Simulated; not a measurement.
Records of electronic-structure calculations.

```
! title: Lattice dynamics of MoP (P-6m2)
! method: DFT PBEsol, scalar-relativistic, plane waves, PAW
! program: unnamed code
! settings of one run: cutoff 420 eV, 15×15×12 k-mesh, 3×3×4 q-mesh, Methfessel-Paxton occupations, smearing width 0.15 eV
! cost: 4 runs, 3.3 min in all on 4 threads of Intel Xeon Platinum 8488C (Sapphire Rapids), shared host (the runs of this entry)
! notes: With no gap, or one that is small against the smearing, the frequencies hang on the k mesh and the smearing, most of all near Kohn anomalies. The phonon runs are without spin polarisation, although the cell has an odd electron count. These are harmonic frequencies at zero temperature: anharmonic shifts, linewidths and thermal expansion are left out.
! space group after relaxation (within 0.01 Å): P-6m2
! volume per atom: 14.1 Å³
! electronic character: no gap on this mesh
! highest optical mode at the zone centre (no LO-TO term): 408 cm⁻¹
! lowest optical zone-centre mode: 407 cm⁻¹
! lowest mode on the q mesh (acoustic modes at Γ apart): 118 cm⁻¹
! highest frequency on the path or at a solved wavevector: 450 cm⁻¹
! zero-point energy per atom: 54 meV
! heat capacity at 300 K: 21.0 J/(mol atoms K)
! vibrational entropy at 300 K: 20.8 J/(mol atoms K)
! Debye temperature (second moment): 573 K
! imaginary modes on the 3×3×4 q mesh: none
CELL_PARAMETERS angstrom
3.20645 0.00000 0.00000
-1.60323 2.77687 0.00000
0.00000 0.00000 3.17351
ATOMIC_POSITIONS crystal
Mo 0.00000 0.00000 0.00000
P 0.33333 0.66667 0.50000
```

[Logs are printed without paths, hosts, clocks, repeated set-up lines and the standing remarks that a program may print on its own settings, such as how far it seeks lower states.]

[Hosts, paths, dates, database ids (printed as entryN), source tags and the programs' standing remarks are cut or masked in the printed files.]
